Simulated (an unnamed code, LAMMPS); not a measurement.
# Settings and their price: glassy 58ZnO-42GeO2 (mol %) (104 atoms)

Density of this cell: 4.57 g/cm³. The cell holds 104 atoms: 25 Zn, 18 Ge and 61 O. Cell: a = 11.250 Å, b = 11.250 Å, c = 11.250 Å, α = 90.0°, β = 90.0°, γ = 90.0°. 104 atoms (25 Zn, 18 Ge, 61 O) placed at random at 4.35 g/cm³, melted at 4000 K for 10 ps at fixed volume with the Morse and Coulomb pair potential with partial charges (Pedone, Malavasi, Menziani, Cormack and Segre, J. Phys. Chem. B 110, 11780 (2006)). Quenched from 4000 K to 300 K at 200 K/ps and fixed volume, held 10 ps at zero pressure.

Geometry: as built.

Reference run: Kohn-Sham DFT, PBE, PAW (set soft_2), plane waves (unnamed code), cutoff 420 eV, Γ point, gaussian smearing of 0.025 eV.

```
r.m.s. force component                           : 1.16 eV/Å
pressure                                         : 6.887 GPa
gap (highest filled to lowest empty level) : 0.9619 eV
SCF cycles                                       : 10
time                                             : 38 s on 4 threads of Arm Neoverse V2, shared host
```

Variants, in no order:
A. cutoff 500 eV
B. functional revPBE
C. dispersion D4

Q: Order the variants from the smallest to the largest r.m.s. change of the forces.

A, C, B.

| variant | Δ force, r.m.s. (meV/Å) | share of r.m.s. force (%) |
| --- | --- | --- |
| A. cutoff 500 eV | 1.50 | 0.129 |
| C. dispersion D4 | 16.7 | 1.44 |
| B. functional revPBE | 36.4 | 3.13 |

[Logs are printed without paths, hosts, clocks, repeated set-up lines and the standing remarks that a program may print on its own settings, such as how far it seeks lower states.]

[Hosts, paths, dates, database ids (printed as entryN), source tags and the programs' standing remarks are cut or masked in the printed files.]
